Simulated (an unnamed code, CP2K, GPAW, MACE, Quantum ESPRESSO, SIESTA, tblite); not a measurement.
## Quantum ESPRESSO runs on CsCl-type VRu, displaced supercell (54 atoms)

Wanted: Quantum ESPRESSO inputs and outputs for CsCl-type VRu, displaced supercell (54 atoms), checked against a plane-wave reference.

Method: the method is named at each step, in Quantum ESPRESSO 7.5.

## 1. Set-up

The cell holds 54 atoms: 27 V and 27 Ru. Its edges and angles: a = 8.970 Å, b = 8.970 Å, c = 8.970 Å, α = 90.0°, β = 90.0°, γ = 90.0°. It derives from VRu (CsCl-type), repeated 3×3×3. CsCl-type VRu (a = 2.99 Å), 3 x 3 x 3 conventional cells; every coordinate displaced by a Gaussian of 0.02 Å. Then every atom was moved at random, 0.05 Å r.m.s. a Cartesian component.

The yardstick, on the same geometry:

* method: Kohn-Sham DFT, PBE, PAW, plane waves (unnamed code); cutoff 420 eV, Γ point, fermi-dirac smearing of 0.05 eV; PAW set soft_2
* r.m.s. force component: 0.5512 eV/Å
* longest force: 2.042 eV/Å
* pressure: 5.355 GPa
* SCF cycles: 9
* time: 11 s on 4 threads of Arm Neoverse V2, shared host
* CPU time: 43 s

## 2. PBE, sssp-1.3.0-efficiency, 45/360 Ry

Method: Kohn-Sham DFT, PBE, SSSP efficiency 1.3.0 pseudopotentials, plane waves.

Input file pw.in:

```
&control
  calculation = 'scf'
  pseudo_dir = './pseudo'
  outdir = './tmp'
  disk_io = 'none'
  tprnfor = .true.
  tstress = .true.
/
&system
  ibrav = 0
  nat = 54
  ntyp = 2
  ecutwfc = 45
  ecutrho = 360
  nosym = .true.
  occupations = 'smearing'
  smearing = 'fd'
  degauss = 0.003675
/
&electrons
  conv_thr = 2.7e-07
  electron_maxstep = 100
  mixing_beta = 0.2
  mixing_mode = 'local-TF'
  diagonalization = 'david'
/
ATOMIC_SPECIES
V 50.941 V.upf
Ru 101.070 Ru.upf
CELL_PARAMETERS angstrom
8.97000 0.00000 0.00000
0.00000 8.97000 0.00000
0.00000 0.00000 8.97000
ATOMIC_POSITIONS crystal
V 0.99768 0.00534 0.00619
Ru 0.17504 0.15985 0.17595
V 0.00681 0.99484 0.32963
Ru 0.15971 0.16767 0.51197
V 0.00008 0.98806 0.66752
Ru 0.16270 0.15336 0.82736
V 0.99859 0.33856 0.99186
Ru 0.16538 0.49897 0.16279
V 0.00224 0.33077 0.34173
Ru 0.16711 0.50276 0.48684
V 0.99796 0.32411 0.67330
Ru 0.17035 0.51009 0.84180
V 0.99102 0.67475 0.99015
Ru 0.15677 0.84154 0.17684
V 0.99379 0.66790 0.32472
Ru 0.16634 0.83034 0.49958
V 0.99750 0.67213 0.66081
Ru 0.16198 0.84209 0.83871
V 0.34319 0.99906 0.01200
Ru 0.50334 0.16714 0.17186
V 0.34294 0.99701 0.34018
Ru 0.49839 0.16715 0.50256
V 0.34016 0.99223 0.66399
Ru 0.50196 0.16509 0.84575
V 0.33632 0.32793 0.00757
Ru 0.49780 0.50143 0.17378
V 0.32627 0.33141 0.33359
Ru 0.49941 0.50215 0.49309
V 0.33295 0.33273 0.67108
Ru 0.50815 0.49825 0.83697
V 0.32692 0.67172 0.98762
Ru 0.49824 0.83967 0.16911
V 0.33434 0.66188 0.33394
Ru 0.51013 0.82941 0.50702
V 0.33460 0.67254 0.66723
Ru 0.49458 0.83308 0.83912
V 0.67006 0.01035 0.00381
Ru 0.83568 0.17167 0.16645
V 0.65897 0.99523 0.32670
Ru 0.83317 0.16539 0.49897
V 0.67468 0.00766 0.66417
Ru 0.83573 0.16388 0.83766
V 0.67056 0.32484 0.00842
Ru 0.83595 0.49133 0.16225
V 0.66664 0.33507 0.33648
Ru 0.84007 0.50817 0.51650
V 0.66438 0.32403 0.67645
Ru 0.83272 0.50748 0.82976
V 0.66345 0.66602 0.99844
Ru 0.83381 0.82216 0.17446
V 0.66083 0.66600 0.32925
Ru 0.84125 0.83019 0.50727
V 0.65282 0.66989 0.67138
Ru 0.82612 0.82613 0.84035
K_POINTS gamma
```

Command:

```console
OMP_NUM_THREADS=1 mpirun -np 4 pw.x -in pw.in > output.txt
```

Log:

```text
Program PWSCF
     gamma-point specific algorithms are used
     one sub-group per band group will be used
     scalapack distributed-memory algorithm (size of sub-group:  2*  2 procs)
     Parallelization info
     sticks:   dense  smooth     PW     G-vecs:    dense   smooth      PW
     Min        2058    1028    257               140477    49720    6206
     Max        2060    1030    260               140484    49726    6212
     Sum        8237    4117   1033               561923   198893   24837
     bravais-lattice index     =            0
     lattice parameter (alat)  =      16.9508  a.u.
     unit-cell volume          =    4870.5043 (a.u.)^3
     number of atoms/cell      =           54
     number of atomic types    =            2
     number of electrons       =       783.00
     number of Kohn-Sham states=          470
     kinetic-energy cutoff     =      45.0000  Ry
     charge density cutoff     =     360.0000  Ry
     scf convergence threshold =      2.7E-07
     mixing beta               =       0.2000
     number of iterations used =            8  local-TF  mixing
     Exchange-correlation= PBE
                           (   1   4   3   4   0   0   0)
     crystal axes: (cart. coord. in units of alat)
               a(1) = (   1.000000   0.000000   0.000000 )
               a(2) = (   0.000000   1.000000   0.000000 )
               a(3) = (   0.000000   0.000000   1.000000 )
     reciprocal axes: (cart. coord. in units 2 pi/alat)
               b(1) = (  1.000000  0.000000  0.000000 )
               b(2) = (  0.000000  1.000000  0.000000 )
               b(3) = (  0.000000  0.000000  1.000000 )
     PseudoPot. # 1 for V :
     Pseudo is Ultrasoft + core correction, Zval = 13.0
     PseudoPot. # 2 for Ru:
     Pseudo is Norm-conserving, Zval = 16.0
     atomic species   valence    mass     pseudopotential
     V                13.00    50.94100     V ( 1.00)
     Ru               16.00   101.07000     Ru( 1.00)
     No symmetry found
   Cartesian axes
     number of k points=     1  Fermi-Dirac smearing, width (Ry)=  0.0037
                       cart. coord. in units 2pi/alat
        k(    1) = (   0.0000000   0.0000000   0.0000000), wk =   2.0000000
     Dense  grid:   280962 G-vectors     FFT dimensions: ( 108, 108, 108)
     Smooth grid:    99447 G-vectors     FFT dimensions: (  75,  75,  75)
     Check: negative core charge=   -0.000003
     Initial potential from superposition of free atoms
     starting charge     782.9519, renormalised to     783.0000
     negative rho (up, down):  1.638E-02 0.000E+00
     Starting wfcs are  540 randomized atomic wfcs
     Self-consistent Calculation
     iteration #  1     ecut=    45.00 Ry     beta= 0.20
     negative rho (up, down):  2.046E-02 0.000E+00
     total energy              =   -9009.29698021 Ry
     estimated scf accuracy    <      13.83733076 Ry
     iteration #  2     ecut=    45.00 Ry     beta= 0.20
     negative rho (up, down):  2.702E-02 0.000E+00
     total energy              =   -9008.64096737 Ry
     estimated scf accuracy    <       4.64076198 Ry
     iteration #  3     ecut=    45.00 Ry     beta= 0.20
     negative rho (up, down):  2.723E-02 0.000E+00
     total energy              =   -9009.01101665 Ry
     estimated scf accuracy    <       0.72404779 Ry
     iteration #  4     ecut=    45.00 Ry     beta= 0.20
     negative rho (up, down):  2.931E-02 0.000E+00
     total energy              =   -9008.93771591 Ry
     estimated scf accuracy    <       0.38002815 Ry
     iteration #  5     ecut=    45.00 Ry     beta= 0.20
     negative rho (up, down):  3.008E-02 0.000E+00
     total energy              =   -9008.96417486 Ry
     estimated scf accuracy    <       0.05178044 Ry
     iteration #  6     ecut=    45.00 Ry     beta= 0.20
[...]
total energy              =   -9008.97509337 Ry
     estimated scf accuracy    <       0.01998735 Ry
[...]
total energy              =   -9008.97642666 Ry
[...]
iteration # 13     ecut=    45.00 Ry     beta= 0.20
[...]
total energy              =   -9008.97642811 Ry
     estimated scf accuracy    <       0.00000284 Ry
     iteration # 14     ecut=    45.00 Ry     beta= 0.20
[...]
total energy              =   -9008.97642855 Ry
     estimated scf accuracy    <       0.00000031 Ry
     iteration # 15     ecut=    45.00 Ry     beta= 0.20
     negative rho (up, down):  2.877E-02 0.000E+00
     End of self-consistent calculation
          k = 0.0000 0.0000 0.0000 ( 12419 PWs)   bands (ev):
   -52.1075 -52.1050 -52.0590 -52.0515 -52.0183 -52.0152 -52.0148 -52.0092
   -52.0053 -52.0009 -51.9972 -51.9904 -51.9614 -51.9589 -51.9540 -51.9496
   -51.9457 -51.9342 -51.9330 -51.9290 -51.9199 -51.9159 -51.9069 -51.9053
   -51.8549 -51.8274 -51.8216 -43.8810 -43.8676 -43.8648 -43.8539 -43.8456
   -43.8427 -43.8350 -43.8328 -43.8272 -43.8265 -43.8231 -43.8187 -43.8154
   -43.8110 -43.8080 -43.8048 -43.8033 -43.7953 -43.7940 -43.7892 -43.7855
[...]
21.9946  22.0169  22.0341  22.0528  22.0593  22.0735  22.0759  22.0946
    22.0998  22.1394  22.1826  22.2007  22.2168  22.2383  22.2443  22.2551
    22.2729  22.2838  22.3052  22.3096  22.3211  22.3342  22.3528  22.3549
    22.3678  22.3806  22.3898  22.3948  22.4034  22.4160
     the Fermi energy is    21.0462 ev
!    total energy              =   -9008.97642867 Ry
     estimated scf accuracy    <       0.00000011 Ry
     smearing contrib. (-TS)   =      -0.05148045 Ry
     internal energy E=F+TS    =   -9008.92494822 Ry
     The total energy is F=E-TS. E is the sum of the following terms:
     one-electron contribution =   -2131.38737559 Ry
     hartree contribution      =    1529.70063990 Ry
     xc contribution           =   -1065.83791577 Ry
     ewald contribution        =   -7341.40029677 Ry
     convergence has been achieved in  15 iterations
     negative rho (up, down):  2.877E-02 0.000E+00
     Forces acting on atoms (cartesian axes, Ry/au):
     atom    1 type  1   force =    -0.00944902   -0.00816093   -0.00637145
     atom    2 type  2   force =    -0.01456253    0.03148141   -0.02371845
     atom    3 type  1   force =    -0.04017521    0.02910254    0.02508430
     atom    4 type  2   force =     0.02459004   -0.01178290   -0.02004667
     atom    5 type  1   force =    -0.01415225    0.01345923   -0.00680564
     atom    6 type  2   force =     0.03305923    0.03830165    0.04843824
[...]
atom   52 type  2   force =    -0.03632017    0.01786938   -0.01542155
     atom   53 type  1   force =     0.01198024   -0.00802645   -0.01700489
     atom   54 type  2   force =     0.00336710    0.03777068   -0.00702081
     Total force =     0.271868     Total SCF correction =     0.001292
     Computing stress (Cartesian axis) and pressure
     negative rho (up, down):  2.877E-02 0.000E+00
          total   stress  (Ry/bohr**3)                   (kbar)     P=       50.54
   0.00031506   0.00000289   0.00001249           46.35        0.43        1.84
   0.00000289   0.00035134   0.00000396            0.43       51.68        0.58
   0.00001249   0.00000396   0.00036423            1.84        0.58       53.58
     Message from routine punch:
     Nothing written, as per user request (disk_io='none')
```

Hardware: 4 MPI ranks of Arm Neoverse V2, shared host.

Banners, paths, timers and routine set-up lines are dropped from the logs unmarked, and long logs keep their key lines alone; longer cuts are marked.

Against the reference:

| Item | Value |
| --- | --- |
| r.m.s. force component | 0.5492 eV/Å |
| r.m.s. difference of force components | 3.382 meV/Å |
| longest difference of force vectors | 10.32 meV/Å |
| force difference over r.m.s. force | 0.6137 % |
| slope of forces against the reference's | 0.9964 |
| correlation of force components | 1 |
| pressure | 5.054 GPa |
| pressure difference | -0.3014 GPa |

Length of the force difference by element (eV/Å):

```
element  atoms    mean    most
     Ru     27  0.0045  0.0081
      V     27  0.0064   0.010
```

A closer look about V5, picked at random: 15 atoms, nearest first, numbered in the order of the input, with positions taken from that point.

```
atom      x      y      z  distance (Å)  bonds     Fx     Fy  Fz (eV/Å)
  V5   0.00   0.00   0.00          0.00     14  -0.36   0.35      -0.17
Ru52  -1.42  -1.42  -1.44          2.47     14  -0.93   0.46      -0.40
Ru18   1.45  -1.31   1.54          2.49     14   0.13  -0.44       0.11
 Ru6   1.46   1.48   1.43          2.53     14   0.85   0.98       1.25
Ru16   1.49  -1.41  -1.51          2.55     14   0.38   0.35       0.06
 Ru4   1.43   1.61  -1.40          2.57     14   0.63  -0.30      -0.52
Ru54  -1.56  -1.45   1.55          2.64     14   0.09   0.97      -0.18
Ru42  -1.47   1.58   1.53          2.64     14   0.11   0.22      -0.29
Ru40  -1.50   1.59  -1.51          2.66     14   0.02   0.15       0.16
 V17  -0.02  -2.83  -0.06          2.83     14   0.84  -0.77       0.48
 V41  -2.92   0.18  -0.03          2.92     14  -0.28  -0.18       0.07
 V11  -0.02   3.01   0.05          3.01     14   0.21   0.35      -0.38
  V3   0.06   0.06  -3.03          3.03     14  -1.03   0.75       0.64
  V1  -0.02   0.16   3.04          3.04     14  -0.24  -0.21      -0.16
 V23   3.05   0.04  -0.03          3.05     14  -0.21   0.43      -0.06
```

Forces lie 0.61 % from the reference's.

## 3. Results

```json
{"force difference from the reference": "QE PBE, sssp-1.3.0-efficiency, 45/360 Ry, 0.61 %"}
```

PBE on plane waves or a grid with other potentials, cutoffs or grids differs from the reference by 0.61 % (QE PBE, sssp-1.3.0-efficiency, 45/360 Ry) of the r.m.s. force; this holds the reference's own error, so differences of a few per cent don't tell which side is nearer the exact PBE result (QE's 45 Ry are 612 eV, against the reference's 420 eV). The electron count is odd in unnamed-code plane waves (reference) and QE PBE, sssp-1.3.0-efficiency, 45/360 Ry, and they have no spin polarisation, so the unpaired electron is spread evenly over both spins. The reference's pressure of 5.4 GPa belongs to a cell and atoms that aren't relaxed at this level. The electron count is odd and the run has no spin polarisation, so levels at the top are partly filled by construction. The electronic-structure runs sample only Γ, in a cell whose shortest periodic width is 9 Å, which is coarse for a cell with partly filled levels.

[Also dropped from logs without a mark: logging warnings of Python, and SIESTA's first energy breakdown and zero terms.]

[Logs are printed without paths, hosts, clocks, repeated set-up lines and the standing remarks that a program may print on its own settings, such as how far it seeks lower states.]

[Hosts, paths, dates, database ids (printed as entryN), source tags and the programs' standing remarks are cut or masked in the printed files.]
